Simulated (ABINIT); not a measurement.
# Beyond one shot: K2S (Fm-3m), part 3 of 3

How far does self-consistency move the gap of K2S (Fm-3m)?

ABINIT 10.8.3; PBE and many-body steps on it, plane waves. Known limits of the many-body steps: not at the basis limit; coarse k mesh.

So far. Step 10 (evGW, cycle 1): Against G0W0 in ABINIT (2×2×2 mesh, 78 bands, screening to 106.1 eV, Godby-Needs plasmon pole), the gap moves by +0.585 eV. Step 13 (evGW, cycle 2): Against the cycle before, the gap moves by +0.047 eV.

### Step 15. Screening, 2×2×2 mesh, 78 bands, screening to 106.1 eV

This step: RPA screening on PBE from quasiparticle energies, plane waves, norm-conserving pseudopotentials.

The input, run.abi:

```
acell 3*1.0 Angstrom
rprim 
  -0.000000000000 3.695500000000 3.695500000000
  3.695500000000 -0.000000000000 3.695500000000
  3.695500000000 3.695500000000 -0.000000000000
ntypat 2
znucl 19 16
natom 3
typat 1 1 2
xred 
  0.250000000000 0.250000000000 0.250000000000
  0.750000000000 0.750000000000 0.750000000000
  0.000000000000 0.000000000000 0.000000000000
pp_dirpath "pseudos"
pseudos "K.upf, S.upf"
ecut 33
ngkpt 2 2 2
nshiftk 1
shiftk 0 0 0
kptopt 1
chksymbreak 0
istwfk *1
occopt 1
irdwfk 1
optdriver 3
nband 78
ecuteps 3.9
inclvkb 2
awtr 1
symchi 1
irdqps 1
gwcalctyp 10
nqptdm 2
qptdm 
  0.5000000000 0.0000000000 0.0000000000
  0.5000000000 0.5000000000 0.0000000000
indata_prefix "in"
outdata_prefix "out"
tmpdata_prefix "tmp"
```

The input, mrgscr.stdin:

```
2
merged
q0_SCR
out_SCR
1
```

The run is started by

```bash
$ OMP_NUM_THREADS=1 mpirun -n 4 abinit run.abi > log; mrgscr < mrgscr.stdin
```

Numbers of over 12 decimals in the logs are rounded to 6 here.

Log:

```text
.Version 10.8.3 of ABINIT. v10.8.2 released Aug 2026.

 Symmetries : space group Fm -3 m (#225); Bravais cF (face-center cubic)
[... echo of the input left out ...]
== DATASET  1 ==================================================================
-   mpi_nproc: 4, omp_nthreads: 1 (-1 if OMP is not activated)

--- !DatasetInfo
iteration_state: {dtset: 1, }
dimensions: {natom: 3, nkpt: 3, mband: 78, nsppol: 1, nspinor: 1, nspden: 1, mpw: 6218, }
cutoff_energies: {ecut:  33.0, pawecutdg:  -1.0, }
[...]
q-point number  2        q = ( 0.500000, 0.500000, 0.000000) [r.l.u.]
--------------------------------------------------------------------------------
[... chi0 elements left out ...]
  Average fulfillment of the sum rule on Im[epsilon] for q-point    3 :     67.06  [%]

== END DATASET(S) ==============================================================
================================================================================

 -outvars: echo values of variables after computation  --------
           etotal      0.0000000000E+00
            nband          78
             nkpt           3
          spgroup         225
 [... the other variables as echoed above ...]

 Calculation completed.
```

Wall time 4.2 s (4 MPI ranks of Arm Neoverse V1, shared host); peak memory 0.59 GiB.

Numbers from this step:

```yaml
plasma_frequency: 18.11 eV
plane_waves_in_the_screening_matrix: 259
```

This screening reads the quasiparticle levels of the cycle before.

### Step 16. evGW, cycle 3

This step: evGW on PBE, plane waves, norm-conserving pseudopotentials.

Changes to run.abi since step 15:

```diff
@@ -24,14 +24,20 @@
 irdwfk 1
-optdriver 3
+optdriver 4
 nband 78
-ecuteps 3.9
-inclvkb 2
-awtr 1
-symchi 1
-irdqps 1
 gwcalctyp 10
-nqptdm 2
-qptdm 
+ecutsigx 33
+symsigma 1
+nkptgw 3
+kptgw 
+  0.0000000000 0.0000000000 0.0000000000
   0.5000000000 0.0000000000 0.0000000000
   0.5000000000 0.5000000000 0.0000000000
+bdgw 
+  10 18
+  10 18
+  10 18
+ecuteps 3.9
+irdscr 1
+ppmodel 1
+irdqps 1
 indata_prefix "in"
```

The run is started by

```bash
$ OMP_NUM_THREADS=1 mpirun -n 4 abinit run.abi > log
```

Log:

```text
.Version 10.8.3 of ABINIT. v10.8.2 released Aug 2026.

 Symmetries : space group Fm -3 m (#225); Bravais cF (face-center cubic)
[... echo of the input left out ...]
== DATASET  1 ==================================================================
-   mpi_nproc: 4, omp_nthreads: 1 (-1 if OMP is not activated)

--- !DatasetInfo
iteration_state: {dtset: 1, }
dimensions: {natom: 3, nkpt: 3, mband: 78, nsppol: 1, nspinor: 1, nspden: 1, mpw: 6218, }
cutoff_energies: {ecut:  33.0, pawecutdg:  -1.0, }
[...]
Convergence of QP corrections
 >>>>> For spin  1 <<<<<
.  kptgw no:  1; Maximum DeltaE = (   0.000   0.000) for band index:  4
.  kptgw no:  2; Maximum DeltaE = (   0.003   0.000) for band index:  8
.  kptgw no:  3; Maximum DeltaE = (   0.002  -0.000) for band index:  6

== END DATASET(S) ==============================================================
================================================================================

 -outvars: echo values of variables after computation  --------
           etotal      0.0000000000E+00
            nband          78
             nkpt           3
          spgroup         225
 [... the other variables as echoed above ...]

 Calculation completed.
```

Elapsed: 12 s, on 4 MPI ranks; peak memory 0.93 GiB; 47 s of CPU time.

This step gave:

```yaml
quasiparticle_gap_on_the_points_computed: 4.357 eV
gap_of_the_density_functional_on_the_mesh: 2.395 eV
k_of_the_valence_top: 0.5, 0.5, 0
k_of_the_conduction_bottom: 0, 0, 0
least_direct_quasiparticle_gap_on_the_computed_points: 4.545 eV
```

Against the cycle before, the gap moves by +0.005 eV.

### Step 17. Side by side

Times are wall times on 4 MPI ranks of Arm Neoverse V1, shared host, good to a factor of about two. A run's time includes the screening step that it read.

```
           run   mesh  bands  screening cutoff (eV)  DFT gap (eV)  gap on the mesh (eV)  direct (eV)  ε∞ used  time
          G0W0  2×2×2     78                  106.1         2.395                 3.720        3.910     3.51  12 s
evGW0, cycle 1  2×2×2     78                  106.1         2.395                 4.035        4.221     3.51  18 s
evGW0, cycle 2  2×2×2     78                  106.1         2.395                 3.928        4.117     3.51  18 s
evGW0, cycle 3  2×2×2     78                  106.1         2.395                 3.935        4.124     3.51  18 s
 evGW, cycle 1  2×2×2     78                  106.1         2.395                 4.305        4.493     2.94  21 s
 evGW, cycle 2  2×2×2     78                  106.1         2.395                 4.352        4.540     2.85  21 s
 evGW, cycle 3  2×2×2     78                  106.1         2.395                 4.357        4.545     2.83  21 s
```

### Step 18. What came out

| Quantity | Value |
| --- | --- |
| G0W0 | 3.720 eV |
| evGW0, cycle 1 | 4.035 eV |
| evGW0, cycle 2 | 3.928 eV |
| evGW0, cycle 3 | 3.935 eV |
| evGW, cycle 1 | 4.305 eV |
| evGW, cycle 2 | 4.352 eV |
| evGW, cycle 3 | 4.357 eV |
| known limits | not at the basis limit; coarse k mesh |

In words: Only the bands that the input lists are updated; the others, empty or deep, keep the functional's energies or take a rigid shift. The evGW loop starts from the last levels of evGW0, so its cycles and time come on top of those. evGW0 ends at 3.93 eV, +0.21 eV from G0W0, after 3 cycles that took 35 s beside the first screening; the last moved the gap by 0.007 eV. evGW ends at 4.36 eV, +0.64 eV from G0W0, after 3 cycles that took 63 s beside the first screening; the last moved the gap by 0.005 eV. The first cycle of evGW0 takes the full correction, without the factor Z, so it overshoots the one-shot value. Bands and cutoff are finite, so the gap is not at the basis limit. The miss can reach some tenths of an eV and take either sign; the mesh is an error of its own. In the G0W0 runs levels were corrected at 2 k points alone, so a gap called «on the mesh» is the least over those, and an edge elsewhere would be missed. The 2×2×2 mesh is coarse for this cell, which bears on the long-range parts of exchange and screening. In the updated screening the q = 0 part is built from Kohn-Sham bands under a rigid shift, the other q from the quasiparticle levels.

[Paths, hosts, dates, memory and timing lines, banners, echoed tables and standing remarks are left out of the program output.]

[Logs are printed without paths, hosts, clocks, repeated set-up lines and the standing remarks that a program may print on its own settings, such as how far it seeks lower states.]

[Runs of the session that timed out or met a known fault of the program may be left out.]

[Hosts, paths, dates, database ids (printed as entryN), source tags and the programs' standing remarks are cut or masked in the printed files.]

[G0W0 gaps are taken among the corrected bands and points alone; a level outside them can change the order at an edge.]

[Where the unnamed code stands beside ABINIT at settings called matched, ABINIT's density can come from a denser mesh and the files from another edition; pairs whose starting gaps differed by over 0.03 eV were left out, so agreement reads better than it is.]
